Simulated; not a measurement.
# V_K in KBr (Fm-3m), charge 0, part 2 of 2

One charge state (0) of a vacancy in KBr (Fm-3m), run in a cell of 54 host atoms with 1 K taken out.

Plane-wave PAW DFT, PBEsol; relaxation and single points of a defect supercell.

So far. Step 2 (Geometry, PBEsol): After 80 cycles the residual stands at 3.7e-4, against 0.020 at cycle 41 and a least value of 3.6e-5. The cap of 80 cycles in the input ended the loop.

## (4) Levels and charges at this geometry

Level of this step: plane-wave PAW DFT, PBEsol; single point of a neutral defect supercell on the structure relaxed with PBEsol; PAW set soft_1.

The relaxed structure is kept and the sampling changed to a 2×2×2 shifted mesh. This run also reports how far each state near the gap is spread, and the spin density at the nuclei.

The sampling is now a 2×2×2 shifted mesh.

Input file q0_M1.point/input.yaml:

```yaml
crystal:
  checkpoint: "../q0_M1.relax_smeared.run"
  host: checkpoint
basis:
  ecutwfc: 420
  xc_grid: 2
hamiltonian:
  xc: pbesol
  pseudopotentials: { kind: paw, paw: { folder: soft_1 }, xc_functional: pbe }
kpoints:
  mp_grid: { grid: [2, 2, 2], shift: [0.5, 0.5, 0.5] }
magnetization:
  spin_polarized: true
  initial_magnetization: 1
  spin_locking: { lock_magnetization: hard }
scf:
  occupations: { method: fermi_dirac, width: 0.01 }
  max_iter: 80
output:
  forces: true
  eigenvalues: true
  charged_corrections:
    epsilon: 2.62
    static_epsilon: 5.31
    defect_position: [0.666667, 0.666667, 0.333333]
  eigenstates: { localisation: true }
  populations: true
  efg: {}
checkpoint:
  read: "../q0_M1.relax_smeared.run"
  write: "../q0_M1.point.run"
  compress: false
  write_wavefunctions: false
  write_every: 100000
```

Run with:

```
$ dft run input.yaml --threads 8 --pin off --max-ram 15073MiB --backend cpu --events-out ev --progress --plain --runs-dir out
```

Numbers of over 12 decimals in the logs are rounded to 6 here.

The log of the run:

```text
[...]
crystal.checkpoint: the structure is that of <dir>, a `relax` run, at its step 4: its result, under pbesol at a charge of 0 e; 53 atoms read, 0 with a starting moment; crystal.structure_sha256 for this input is
[...]
Crystal: 53 atoms, lattice volume = 1896.768 Å³
Basis set: ecut = 420 eV, 37117 PW (Γ), exchange–correlation on 192×192×192 points (8 copies of the dense FFT grid, shifted against one another)
Bands: 265, of which v1, the nominal top of the filled ones, is band 212 counted from 1 (211 counted from 0)
Symmetry: 1 space group operations
[...]
k-points: 4 of 8 (time reversal used)
[...]
Starting moments: Σ|m| = 1 μB on 53 of 53 sites; this step starts from the density that it was given
[...]
SCF iter   1: F=—  HF=-113391.004407 eV  |F-HF|=—  |Δ(HF+E_count)|=         —  Δρ=5.23e-4 (↑4.19e-5 ↓5.23e-4)  dr2=1.13e-2  dr2_m=1.23e-3  M=1.000 μB ∫|m|=1.026 μB  β_m=0.30  ethr=2.69e-6  ⟨swp⟩=14.2  Hψ=20148  notcnv=0  defer=37
[...]
spin=Collinear: Kerker preconditioning applied to the charge; magnetization (m = ρ↑ − ρ↓) channel mixes plain (no charge-response kernel on spin).
SCF iter   2: F=—  HF=-113391.003783 eV  |F-HF|=—  |Δ(HF+E_count)|=   6.24e-4  Δρ=3.35e-4 (↑3.82e-5 ↓3.35e-4)  dr2=5.78e-3  dr2_m=4.97e-4  M=1.000 μB ∫|m|=1.025 μB  β_m=0.58  ethr=2.67e-6  ⟨swp⟩=1.9  Hψ=2396  notcnv=0  defer=19
[...]
SCF iter  16: F=-113391.002581 eV  HF=-113391.002581 eV  |F-HF|=2.18e-9  |Δ(HF+E_count)|=   1.16e-8  Δρ=2.97e-7 (↑9.07e-8 ↓2.97e-7)  dr2=6.99e-9  dr2_m=3.26e-10  M=1.000 μB ∫|m|=1.024 μB  ethr=3.26e-12  ⟨swp⟩=2.6  Hψ=3665  notcnv=0
SCF 1 converged in 16 iterations: F = -113391.002581 eV  dr2 = 6.99e-9
[...]
SCF converged after 16 iterations
Stability checked in part: among states of this total moment the steps that led to this state did not find it unstable. No probe was made; neither looks for a lower state of another moment (fixed_total_moment; see scf.lower_state_search)
Magnetization: 1.0000 μB (212.0000 up, 211.0000 down)
Absolute magnetization: 1.0172 μB (∫|ρ↑−ρ↓|, with the PAW one-centre terms)
[...]
Per-site moments (μB) at R_I (Å): [(0.00107579, 1.309460), (0.022443, 1.350824), (1.203845644708747e-5, 1.347644), [... 50 left out ...]
Free energy (F): -113391.002581 eV
[...]
Internal energy: -113390.988579 eV  (E = F + TS)
E sigma→0 (E₀):  -113390.995580 eV
Entropy (-TS):   -0.014001 eV (-0.264 meV/atom)
Fermi energy:    0.950656 (↑ 3.239639, ↓ 0.950656) eV
[...]
--- Forces (eV/Å), atoms counted from 1 ---
  atom   1  K     -0.00147609    -0.00152952     0.00285322
  atom   2  Br    -0.00233635    -0.00142685     0.00134656
  [... 6 atoms left out ...]
  atom   9  K     -0.00065399     0.00083189    -0.00239158
  [... 3 atoms left out ...]
  atom  13  K     -0.00258345     0.00014804     0.00215386
  [... 14 atoms left out ...]
  atom  28  Br     0.00357398     0.00374010     0.00137407
  [... 3 atoms left out ...]
  atom  32  Br     0.00299207    -0.00273136     0.00022096
  [... 1 atom left out ...]
  atom  34  Br    -0.00018245    -0.00231153    -0.00655703
  [... 2 atoms left out ...]
  atom  37  K      0.00027728    -0.00197917     0.00053332
  [... 6 atoms left out ...]
  atom  44  Br     0.00184054     0.00279525     0.00106689
  [... 1 atom left out ...]
  atom  46  Br    -0.00387433    -0.00031904    -0.00158001
  atom  47  K      0.00168611     0.00092489    -0.00179083
  [... 2 atoms left out ...]
  atom  50  Br     0.00093959     0.00000246     0.00006089
  [... 3 atoms left out ...]
  max |Σ_I F_I| component: 1.97e-5 eV/Å
--- PAW observables at the nuclei: V_zz in 10²¹ V/m², potentials from the cell's mean, atoms counted from 1 ---
  [... 16 lines on atoms farther from the defect left out ...]
  atom   9  K  V_zz =    -0.144629   η = 0.1695   by run symmetry: allowed
            electrostatic potential = -2062.674738 V   contact ρ = 34984.683815 e/Å³   contact ρ_s (e/Å³): all electrons -0.007353, valence -0.007172
  [... 6 lines on atoms farther from the defect left out ...]
  atom  13  K  V_zz =    -0.144246   η = 0.1679   by run symmetry: allowed
[...]
atom  28  Br V_zz =    +3.756571   η = 0.2805   by run symmetry: allowed
[...]
atom  32  Br V_zz =    +3.868389   η = 0.2732   by run symmetry: allowed
[...]
atom  34  Br V_zz =    +3.671550   η = 0.2831   by run symmetry: allowed
[...]
atom  37  K  V_zz =    -0.141841   η = 0.2811   by run symmetry: allowed
[...]
atom  44  Br V_zz =    +3.718436   η = 0.2863   by run symmetry: allowed
[...]
atom  46  Br V_zz =    +3.766169   η = 0.2792   by run symmetry: allowed
[...]
atom  47  K  V_zz =    -0.139114   η = 0.1054   by run symmetry: allowed
[...]
atom  50  Br V_zz =    +3.735016   η = 0.2817   by run symmetry: allowed
[...]
--- Band table (eV; the first three rows and the last of 8) ---
[...]
[... further k-points left out ...]
--- Löwdin populations: 53 sites ---
  site symbol       q [e]    m [muB]
     0      K      8.2853    -0.0002
     1     Br      7.6450     0.0257
  [... 6 atoms left out ...]
     8      K      8.2778    -0.0005
  [... 3 atoms left out ...]
    12      K      8.2779    -0.0005
  [... 14 atoms left out ...]
    27     Br      7.6004     0.1019
  [... 3 atoms left out ...]
    31     Br      7.5995     0.1030
  [... 1 atom left out ...]
    33     Br      7.6010     0.1010
  [... 2 atoms left out ...]
    36      K      8.2780    -0.0005
  [... 6 atoms left out ...]
    43     Br      7.6008     0.1012
  [... 1 atom left out ...]
    45     Br      7.6004     0.1018
    46      K      8.2778    -0.0005
  [... 2 atoms left out ...]
    49     Br      7.6005     0.1016
  [... 3 atoms left out ...]
  spilling = 0.003418 (of n_electrons = 423.000000)
```

It took 3.7 min on 8 threads of Arm Neoverse V2, shared host; peak memory 12 GiB.

Under PBEsol at a 2×2×2 shifted mesh the largest force component on this structure is 0.01 eV/Å.

From eigenstates.tsv, first k-point; energies on the run's zero. The participation number counts the atoms that a state is spread over, of 53; bands count from 0.

| spin | band | energy (eV) | occupation | participation | largest share on | share |
| --- | --- | --- | --- | --- | --- | --- |
| down | 204 | 0.776 | 1.00 | 21.6 | Br46 | 0.08 |
| down | 205 | 0.807 | 1.00 | 18.5 | Br28 | 0.11 |
| down | 206 | 0.807 | 1.00 | 18.4 | Br46 | 0.12 |
| down | 207 | 0.893 | 1.00 | 17.3 | Br46 | 0.09 |
| down | 208 | 0.926 | 0.92 | 7.4 | Br34 | 0.23 |
| down | 209 | 0.927 | 0.92 | 7.4 | Br32 | 0.22 |
| down | 210 | 0.974 | 0.09 | 18.6 | Br44 | 0.10 |
| down | 211 | 0.975 | 0.08 | 18.5 | Br28 | 0.11 |
| down | 212 | 5.550 | 0.00 | 52.6 | K27 | 0.02 |
| down | 213 | 6.631 | 0.00 | 52.4 | K5 | 0.02 |
| down | 214 | 6.999 | 0.00 | 49.6 | Br6 | 0.03 |
| up | 206 | 0.756 | 1.00 | 21.2 | Br34 | 0.08 |
| up | 207 | 0.831 | 1.00 | 8.2 | Br46 | 0.22 |
| up | 208 | 0.832 | 1.00 | 8.2 | Br44 | 0.18 |
| up | 209 | 0.852 | 1.00 | 25.4 | Br28 | 0.06 |
| up | 210 | 0.926 | 1.00 | 27.0 | Br46 | 0.06 |
| up | 211 | 0.927 | 1.00 | 27.0 | Br34 | 0.06 |
| up | 212 | 5.545 | 0.00 | 52.7 | K27 | 0.02 |
| up | 213 | 6.626 | 0.00 | 52.4 | K5 | 0.02 |
| up | 214 | 6.997 | 0.00 | 49.6 | Br6 | 0.03 |
| up | 215 | 6.997 | 0.00 | 49.7 | K17 | 0.03 |
| up | 216 | 7.013 | 0.00 | 49.0 | K5 | 0.03 |

Löwdin populations of the atoms near the centre, and their excess over far atoms of the same element, which can also hold differences between inequivalent host sites (the log counts sites from 0):

| atom | distance from the centre (Å) | electrons | excess |
| --- | --- | --- | --- |
| Br32 | 3.40 | 7.599 | -0.047 |
| Br50 | 3.40 | 7.601 | -0.046 |
| Br46 | 3.40 | 7.600 | -0.046 |
| Br44 | 3.41 | 7.601 | -0.045 |
| Br34 | 3.41 | 7.601 | -0.045 |
| Br28 | 3.41 | 7.600 | -0.046 |
| K9 | 4.57 | 8.278 | -0.006 |
| K13 | 4.58 | 8.278 | -0.005 |

The largest moments in the atoms' spheres: Br32 0.09, Br28 0.08, Br46 0.08, Br50 0.08, Br44 0.08, Br34 0.08 μB.

Isotropic hyperfine couplings from the contact spin densities (Fermi contact term with core polarisation, no dipolar part), the largest:

| atom | isotope | distance from the centre (Å) | contact spin density (e/Å³) | A (MHz) |
| --- | --- | --- | --- | --- |
| Br32 | 79Br | 3.40 | -0.0451 | -7.5 |
| Br28 | 79Br | 3.41 | -0.0449 | -7.5 |
| Br46 | 79Br | 3.40 | -0.0447 | -7.4 |
| Br50 | 79Br | 3.40 | -0.0446 | -7.4 |
| Br44 | 79Br | 3.41 | -0.0446 | -7.4 |
| Br34 | 79Br | 3.41 | -0.0444 | -7.4 |
| Br12 | 79Br | 7.32 | -0.0111 | -1.8 |
| Br24 | 79Br | 7.32 | -0.0109 | -1.8 |
| Br18 | 79Br | 7.32 | -0.0109 | -1.8 |
| Br42 | 79Br | 7.32 | -0.0109 | -1.8 |

From the caveats of place-levels on the PBEsol run of this state at a 2×2×2 shifted mesh, each cut to its opening words:

- charge 0 (1 μB): its alignment with the host at atomic sites is doubtful: the cell is too small to show whether the defect's potential has decayed: take a larger one

## (5) Summary of results

```
charge                                                                 : 0
total moment                                                           : 1.00 μB, locked in the input
energy gained in the first finished relaxation of this state as set up : 0.17 eV, from the randomly displaced start
largest displacement from the ideal sites                              : 0.14 Å
atoms nearest to the centre                                            : Br 3.40, Br 3.40, Br 3.40, Br 3.41, Br 3.41, Br 3.41 Å
states at the filling edge                                             : filled in part
largest moment in an atom's sphere                                     : 0.09 μB on Br32; 5 others come within a tenth of that
```

**Reading.** At charge 0 the cell relaxes by 0.17 eV from its start (a figure that depends in part on that start) in its first finished relaxation; after the last one (PBEsol) atoms stand up to 0.14 Å from the ideal sites. place-levels (PBEsol) holds charge 0 at 1 μB, and puts (+1/0) at 0.00 eV (with band filling) and (0/−1) at 0.32 eV above the valence top, with a gap of 4.34 eV. The energy fell by 0.171 eV from the randomly displaced start; against the sites as typed, Br44 ends farthest off, by 0.14 Å, once the mean shift is taken out. Under PBEsol at a 2×2×2 shifted mesh, some levels at the filling edge are filled in part, under a smearing of 0.01 eV. Fixed occupations did not converge here, and a width of 0.01 eV did. Limits: PBEsol makes the gap too small and tends to spread out bound carriers.

[Logs are printed without paths, hosts, clocks, repeated set-up lines and the standing remarks that a program may print on its own settings, such as how far it seeks lower states.]

[Hosts, paths, dates, database ids (printed as entryN), source tags and the programs' standing remarks are cut or masked in the printed files.]

[A defect's name tells the site on which it was built; relaxed atoms can leave that site.]

[For some hosts the program warned that the k-mesh of the response run may be too coarse for force constants and the static dielectric constant; such warnings are not shown here.]
